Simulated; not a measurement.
# TlBr: optical spectrum from first principles, part 2 of 2

Wanted: where TlBr starts to absorb, how strongly, and its refractive index.

DFT, PBE, plane-wave PAW, default files, scalar-relativistic, independent-particle optical response without local fields.

So far. Step 2 (Ground state and bands): There is a gap, 1.86 eV on the path, so no carriers' term is needed. The cell is left with a pressure of 1.2 GPa, as it stands unrelaxed at this level.

## (3) Spectrum

The spectrum is a sum over vertical transitions between filled and empty bands at the fixed density, so many empty bands are needed.

This step: DFT, PBE, plane-wave PAW, default files, scalar-relativistic, independent-particle optical response without local fields.

Input file input.yaml:

```yaml
crystal:
  lattice:
    - [3.98, 0.0, 0.0]
    - [0.0, 3.98, 0.0]
    - [0.0, 0.0, 3.98]
  atoms:
    - { symbol: Tl, position: [0.0, 0.0, 0.0] }
    - { symbol: Br, position: [0.5, 0.5, 0.5] }
kpoints:
  mp_grid: { grid: [6, 6, 6] }
scf:
  occupations: { method: fixed }
hamiltonian:
  xc: pbe
  pseudopotentials: { kind: paw }
output:
  optics:
    e_range: [0, 22]
    de: 0.05
    sigma: 0.1
    nscf_kmesh: { grid: [10, 10, 10] }
    bands: { spectra_wanted_up_to: 22 }
```

Launch:

```
dft run input.yaml --threads 4 --pin off --max-ram 8192MiB --backend cpu --events-out ev --progress --plain --runs-dir out
```

Numbers of over 12 decimals in the logs are rounded to 6 here.

The program printed:

```text
[...]
Crystal: 2 atoms, lattice volume = 63.045 Å³
Basis set: ecut = 420 eV, 1237 PW (Γ)
Bands: 14, of which v1, the nominal top of the filled ones, is band 10 counted from 1 (9 counted from 0)
Symmetry: 48 space group operations
[...]
k-points: 20 of 216
[...]
SCF iter   1: F=—  HF=-14228.994357 eV  |F-HF|=—  |Δ(HF+E_count)|=         —  Δρ=5.34e-4  dr2=2.76e-4  ethr=1.77e-3  ⟨swp⟩=4.8  Hψ=1274  notcnv=0  defer=33
[...]
SCF iter  12: F=-14228.993431 eV  HF=-14228.993431 eV  |F-HF|=1.82e-12  |Δ(HF+E_count)|=  6.18e-11  Δρ=3.89e-8  dr2=9.02e-13  ethr=1.00e-12  ⟨swp⟩=5.3  Hψ=1023  notcnv=0
SCF 1 converged in 12 iterations: F = -14228.993431 eV  dr2 = 9.02e-13
[...]
NSCF: frozen V_eff on 56 k-points
output.optics: what the bands over the 45 summed would add to eps1, eps2 and the energy-loss function is held between a lower and an upper bound (6 Lanczos steps). eps1, eps2 and their loss function (loss_summed_bands) are given on every row as the summed bands alone make them. Along an axis, on a row where the two bounds hold the loss function to about 1 % of the greater of itself and 0.5 % of |1/eps|, its cell (loss_completed) is given, with the completed eps1 and eps2 that it is formed of (a cell that is left empty reads nan in the table and null in the record). The two bounds hold it so along every axis on all 441 rows up to 22.000 eV. [rest of the remark cut]
SCF converged after 12 iterations
Free energy (F): -14228.993431 eV
[...]
Internal energy: -14228.993431 eV  (E = F + TS)
E sigma→0 (E₀):  -14228.993431 eV
Fermi energy:    5.156052 eV
[...]
--- Band table (eV; the first three rows and the last of 20) ---
  k-point 0: bands = [... 6 lower, 0.5102, 3.8474, 3.8474, 3.8474, 12.1629, 12.1629, 12.3811, 12.3811]
  k-point 1: bands = [... 6 lower, 0.2797, 3.9622, 3.9622, 4.0070, 10.3597, 12.0084, 12.0084, 12.3344]
  k-point 2: bands = [... 6 lower, -0.1657, 4.2110, 4.2110, 4.5622, 8.1993, 11.2779, 11.2779, 12.7958]
  k-point 19: bands = [... 6 lower, 2.4094, 3.2302, 3.2302, 3.2302, 7.2950, 7.2950, 7.2950, 17.9626]
```

It took 6.7 s on 4 threads of Intel Xeon Platinum 8488C (Sapphire Rapids), shared host; peak memory 0.77 GiB.

Read-outs, printed or worked out from the files:

```
electronic dielectric constant ε∞, mean over x, y and z (by symmetry where fewer were run)                                                          : 6.593
absorption onset, first axis (α over 10⁴ cm⁻¹, or the direct gap if that lies higher)                                                               : 1.905 eV
main peak of Im epsilon, first axis                                                                                                                 : 4.780 eV
centre of weight of the strongest loss peak in the window                                                                                           : 17.86 eV
photocurrent from vertical transitions in a film 500 nm thick on a perfect mirror (two passes), AM1.5G, no front reflection, all carriers collected : 16.45 mA/cm²
least direct gap on the mesh                                                                                                                        : 1.855 eV
bands summed                                                                                                                                        : 45
spectra valid up to                                                                                                                                 : 32.84 eV
program's estimate of the k-sum error in Im epsilon                                                                                                 : 0.04 %
electrons in the f-sum                                                                                                                              : 19.51
```

Table of Im ε, any direction by photon energy; read off at these points:

photon energy (eV), Im ε, any direction and a bar:
```
     1.50        0.0 
     2.00        0.5 #
     2.50        1.0 ##
     3.00        2.9 ######
     3.50        4.2 #########
     4.00        7.5 ###############
     4.50       11.6 ########################
     4.80       14.7 ##############################
     5.00       13.9 ############################
     5.50        7.5 ###############
     6.00        5.2 ###########
     6.50        4.8 ##########
     7.00        3.7 ########
     7.50        2.9 ######
     8.00        1.5 ###
     8.50        3.3 #######
     9.00        2.8 ######
     9.50        3.5 #######
    10.00        2.0 ####
    10.50        1.4 ###
    11.00        1.2 ##
    11.50        1.4 ###
    12.00        1.5 ###
    12.50        1.2 ##
    13.00        1.6 ###
    13.50        2.2 ####
    14.00        1.3 ###
    14.50        1.2 ##
    15.00        1.2 ###
    15.50        1.2 ##
    16.00        1.2 ##
    16.50        1.1 ##
    17.00        0.5 #
    17.50        0.4 #
    18.00        0.5 #
    18.50        0.6 #
    19.00        0.5 #
    19.50        0.3 #
    20.00        0.3 #
    20.50        0.3 #
    21.00        0.4 #
    21.50        0.3 #
    22.00        0.3 #
```

The Re ε, any direction by photon energy:

```tsv
photon energy (eV)	Re ε, any direction
0.0	6.59
0.5	6.66
1.0	6.87
1.5	7.33
2.0	8.28
2.5	8.96
3.0	9.73
3.5	10.0
4.0	10.8
4.5	8.79
5.0	0.401
5.5	-1.46
6.0	-2.00
6.5	-0.210
7.0	-1.09
7.5	-1.43
8.0	0.149
8.5	0.456
9.0	0.330
9.5	-0.287
10.0	-0.828
10.5	-0.417
11.0	0.0947
11.5	0.320
12.0	0.348
12.5	0.521
13.0	0.807
13.5	0.381
14.0	-0.0948
14.5	0.170
15.0	0.220
15.5	0.165
16.0	0.294
16.5	-0.469
17.0	-0.0757
17.5	0.181
18.0	0.385
18.5	0.407
19.0	0.297
19.5	0.394
20.0	0.528
20.5	0.621
21.0	0.617
21.5	0.672
22.0	0.788
```

Refractive index n and extinction k against photon energy:

```tsv
photon energy (eV)	n	k
0	2.57	0
1	2.62	0
2	2.88	0.0910
3	3.15	0.454
4	3.45	1.08
5	2.68	2.60
6	1.34	1.95
7	1.18	1.58
8	0.915	0.830
9	1.26	1.12
10	0.824	1.23
11	0.804	0.742
12	0.963	0.760
13	1.13	0.687
14	0.788	0.846
15	0.862	0.723
16	0.865	0.673
17	0.480	0.553
18	0.702	0.329
19	0.667	0.385
20	0.758	0.214
21	0.815	0.218
22	0.904	0.168
```

The loss function −Im 1/ε at q → 0, any direction has structure finer than the step of the table below, so its rows give means over 0.5 eV, whole bins alone (the curve runs from 0 to 22 eV). Peaks (eV: height): 8.00: 0.652, 10.95: 0.833, 17.30: 2.14, 19.25: 1.81.

Table of loss function −Im 1/ε at q → 0, any direction by energy loss; means over each step:

energy loss (eV), loss function −Im 1/ε at q → 0, any direction and a bar:
```
      1.5       0.00 
      2.0       0.01 
      2.5       0.01 
      3.0       0.03 
      3.5       0.04 #
      4.0       0.04 #
      4.5       0.05 #
      5.0       0.08 #
      5.5       0.12 ##
      6.0       0.17 ###
      6.5       0.21 ###
      7.0       0.24 ####
      7.5       0.29 #####
      8.0       0.53 ########
      8.5       0.31 #####
      9.0       0.35 #####
      9.5       0.30 #####
     10.0       0.42 #######
     10.5       0.65 ##########
     11.0       0.81 ############
     11.5       0.67 ##########
     12.0       0.68 ##########
     12.5       0.69 ###########
     13.0       0.51 ########
     13.5       0.47 #######
     14.0       0.72 ###########
     14.5       0.82 #############
     15.0       0.79 ############
     15.5       0.85 #############
     16.0       0.79 ############
     16.5       0.85 #############
     17.0       1.80 ############################
     17.5       1.95 ##############################
     18.0       1.31 ####################
     18.5       1.16 ##################
     19.0       1.50 #######################
     19.5       1.29 ####################
     20.0       0.87 #############
     20.5       0.64 ##########
     21.0       0.67 ##########
     21.5       0.56 #########
```

Values under 1 per cm are given as 1. Table of absorption coefficient, any direction by photon energy:

photon energy (eV), log10 absorption coefficient, any direction (1/cm) and a bar:
```
    0.000        0.0 
    0.500        0.0 
    1.000        0.0 
    1.500        0.0 
    2.000        4.3 #####################
    2.500        4.6 ######################
    3.000        5.1 #########################
    3.500        5.4 ##########################
    4.000        5.6 ###########################
    4.500        5.9 #############################
    5.000        6.1 ##############################
    5.500        6.1 #############################
    6.000        6.1 #############################
    6.500        6.0 #############################
    7.000        6.0 #############################
    7.500        6.1 #############################
    8.000        5.8 ############################
    8.500        6.0 #############################
    9.000        6.0 #############################
    9.500        6.1 ##############################
   10.000        6.1 ##############################
   10.500        6.0 #############################
   11.000        5.9 #############################
   11.500        5.9 #############################
   12.000        6.0 #############################
   12.500        5.9 #############################
   13.000        6.0 #############################
   13.500        6.1 ##############################
   14.000        6.1 #############################
   14.500        6.0 #############################
   15.000        6.0 #############################
   15.500        6.1 #############################
   16.000        6.0 #############################
   16.500        6.2 ##############################
   17.000        6.0 #############################
   17.500        5.8 ############################
   18.000        5.8 ############################
   18.500        5.9 ############################
   19.000        5.9 ############################
   19.500        5.6 ###########################
   20.000        5.6 ###########################
   20.500        5.6 ###########################
   21.000        5.7 ###########################
   21.500        5.6 ###########################
   22.000        5.6 ###########################
```

From ε follow the optical constants at some laser and lamp lines:

```tsv
wavelength (nm)	n	k	R (%)	1/α
1064	2.64	0.000	20.4	over 1 mm
633	2.87	0.076	23.4	664 nm
532	2.94	0.149	24.3	283 nm
450	3.14	0.310	27.1	115 nm
365	3.21	0.614	29.0	47 nm
248	2.68	2.598	47.2	7.6 nm
193	1.45	1.543	30.8	10.0 nm
```

Through 1 µm of it, D65 light comes out orange, dark (x = 0.588, y = 0.395; 4 % transmitted). A larger true gap would move the edge to shorter wavelengths and change the colour.

The f-sum over the summed bands holds 19.5 of the cell's 20 electrons outside the frozen cores, 2 of which lie in bands more than 12 eV below the Fermi level, whose transitions come at higher energies. Up to 22 eV the strength has a mean oscillator energy of 6.7 eV, well above the main peak, so higher transitions carry much of it.

## (4) Static response with local fields

A static field by perturbation theory: the induced potential is included, and the Born charges come with it.

This step: DFT, PBE, plane-wave PAW, default files, scalar-relativistic, static field response by perturbation theory with local fields.

input.yaml, the sections that differ from step 3:

```yaml
dielectric: {}
# crystal, kpoints, scf, hamiltonian: as in step 3
# output: removed
```

The program printed:

```text
[...]
Crystal: 2 atoms, lattice volume = 63.045 Å³
Basis set: ecut = 420 eV, 1237 PW (Γ), exchange–correlation on 54×54×54 points (8 copies of the dense FFT grid, shifted against one another)
Bands: 14, of which v1, the nominal top of the filled ones, is band 10 counted from 1 (9 counted from 0)
Symmetry: 48 space group operations
k-points: 40 of 216 (irreducible under 8 space group operations, time reversal used)
[...]
SCF iter   1: F=—  HF=-14228.994397 eV  |F-HF|=—  |Δ(HF+E_count)|=         —  Δρ=5.85e-4  dr2=3.55e-4  ethr=1.77e-3  ⟨swp⟩=4.8  Hψ=2560  notcnv=0  defer=69
[...]
SCF iter  12: F=-14228.993410 eV  HF=-14228.993410 eV  |F-HF|=0.00e0  |Δ(HF+E_count)|=  1.71e-10  Δρ=9.16e-8  dr2=4.73e-12  ethr=1.00e-12  ⟨swp⟩=1.0  Hψ=1439  notcnv=0
SCF 1 converged in 12 iterations: F = -14228.993410 eV  dr2 = 4.73e-12
[...]
DFPT response loops at Γ: preconditioner auto → none (the input reference at scf.mixing.eps_inf says where Resta's filter doesn't serve); β = 0.50; Broyden in place of MSR1
── the response to a field inside a basis, on 6×6×6 k-points: an SCF that follows is theirs, and a resumed run solves both again ──
Bands: 11, of which v1, the nominal top of the filled ones, is band 10 counted from 1 (9 counted from 0)
k-points: 10 of 216
[...]
Eigensolver: Dense (10 Hₖ)
SCF iter   1: F=—  HF=-14228.992996 eV  |F-HF|=—  |Δ(HF+E_count)|=         —  Δρ=6.32e-5  dr2=2.14e-6  ethr=1.00e-1
[...]
SCF iter   3: F=-14228.992998 eV  HF=-14228.992998 eV  |F-HF|=1.33e-8  |Δ(HF+E_count)|=   7.36e-7  Δρ=5.24e-6  dr2=1.37e-8  ethr=2.30e-9
SCF 1 converged in 3 iterations: F = -14228.992998 eV  dr2 = 1.37e-8
[...]
SCF converged after 12 iterations
Free energy (F): -14228.993410 eV
[...]
Internal energy: -14228.993410 eV  (E = F + TS)
E sigma→0 (E₀):  -14228.993410 eV
Fermi energy:    5.156059 eV
[...]
--- Band table (eV; the first three rows and the last of 40) ---
  k-point 0: bands = [... 6 lower, 0.5102, 3.8474, 3.8474, 3.8474, 12.1629, 12.1629, 12.3811, 12.3811]
  k-point 1: bands = [... 6 lower, 0.2798, 3.9622, 3.9622, 4.0070, 10.3598, 12.0084, 12.0084, 12.3344]
  k-point 2: bands = [... 6 lower, -0.1657, 4.2110, 4.2110, 4.5622, 8.1994, 11.2779, 11.2779, 12.7958]
  k-point 39: bands = [... 6 lower, 2.4094, 3.2302, 3.2302, 3.2302, 7.2951, 7.2951, 7.2951, 17.9626]
--- Dielectric response (ions clamped): 3 representative field directions + reference, inside a basis on a mesh of 216 k-points (Σ response iterations 15) ---
  ε∞ (high-frequency dielectric tensor):
        6.036935     0.000000     0.000000
        0.000000     6.036935     0.000000
        0.000000     0.000000     6.036935
  Born effective charges Z* (e; rows j = field, columns β = displacement):
    site 0:
         2.10834   -0.00000    0.00000
        -0.00000    2.10834    0.00000
        -0.00000    0.00000    2.10834
    site 1:
        -2.10834    0.00000    0.00000
         0.00000   -2.10834    0.00000
         0.00000   -0.00000   -2.10834
  Z* charge neutrality: 5.021e-3 e pre-enforcement
  solved inside a basis spanned on kpoints, on 6×6×6 k-points, its susceptibility summed on 10×10×10: ε∞ is read to err by 2.3e-2, Z* by 1.9e-2 e (field_mesh: kpoints solves on kpoints); Z* is corrected for what the basis lacks
```

The job ended after 4.8 s (4 threads; peak memory 0.49 GiB).

This step gave:

```
electronic dielectric constant ε∞, mean over x, y and z (by symmetry where fewer were run) : 6.037
```

ε∞ with local fields:

```
6.04 0.00 0.00
0.00 6.04 0.00
0.00 0.00 6.04
```

Diagonal elements. Born, by row:

```tsv
atom	Z*xx (e)	Z*yy (e)	Z*zz (e)
Tl1	2.108	2.108	2.108
Br2	-2.108	-2.108	-2.108
```

Mean Born charges are Tl +2.11 and Br -2.11, against formal valences of +1 and -1. That of Tl exceeds its valence by 111 %, the mark of charge moving along hybridised bonds as the atoms shift.

## (5) Outcome

```json
{
 "gap on the path": "1.86 eV",
 "least direct gap on the path": "1.86 eV",
 "electronic dielectric constant ε∞, mean over x, y and z (by symmetry where fewer were run) (independent particles)": "6.59",
 "absorption onset, first axis (α over 10⁴ cm⁻¹, or the direct gap if that lies higher)": "1.90 eV",
 "main peak of Im epsilon, first axis": "4.78 eV",
 "centre of weight of the strongest loss peak in the window, first axis": "17.9 eV",
 "photocurrent from vertical transitions in a film 500 nm thick on a perfect mirror (two passes), AM1.5G, no front reflection, all carriers collected": "16.4 mA/cm²",
 "electronic dielectric constant ε∞, mean over x, y and z (by symmetry where fewer were run) (static response with local fields)": "6.04"
}
```

In words: At this level (PBE, independent particles) TlBr has ε∞ = 6.59 (6.04 with local fields) and n = 2.60 at 1550 nm; absorption sets in near 1.9 eV, and Im ε peaks at 4.8 eV. The gap on the path is direct, 1.86 eV. The absorption coefficient passes 10⁴ cm⁻¹ at 1.90 eV, inside the visible range. The strongest loss structure up to 22 eV has its centre of weight at 17.9 eV; a free-electron gas of the 19.5 electrons in the f-sum would put its plasmon at 20.7 eV. Distinct maxima of Im ε, read by a parabola through the highest points, lie at 4.78 eV (15), 6.59 eV (5.0), 8.46 eV (3.4) and 9.48 eV (3.5). The f-sum over the summed bands holds 19.5 of the cell's 20 electrons outside the frozen cores, 2 of which lie in bands more than 12 eV below the Fermi level, whose transitions come at higher energies. Up to 22 eV the strength has a mean oscillator energy of 6.7 eV, well above the main peak, so higher transitions carry much of it. Through 1 µm of it, D65 light comes out orange, dark (x = 0.588, y = 0.395; 4 % transmitted). A larger true gap would move the edge to shorter wavelengths and change the colour. With local fields and the functional's kernel the static response is 6.04 against 6.59 for independent particles (-8 %). In the base spectrum excitons and phonon-assisted transitions are missing, and so are local fields; PBE gaps are as a rule too small, which pulls the onset down and ε∞ up, while the missing spin-orbit coupling works the other way with such heavy atoms. In the base run ε includes the program's bounded estimate of what the bands above those summed add. Spin-orbit coupling is left out although heavy atoms are present.

[Logs are printed without paths, hosts, clocks, repeated set-up lines and the standing remarks that a program may print on its own settings, such as how far it seeks lower states.]

[Hosts, paths, dates, database ids (printed as entryN), source tags and the programs' standing remarks are cut or masked in the printed files.]
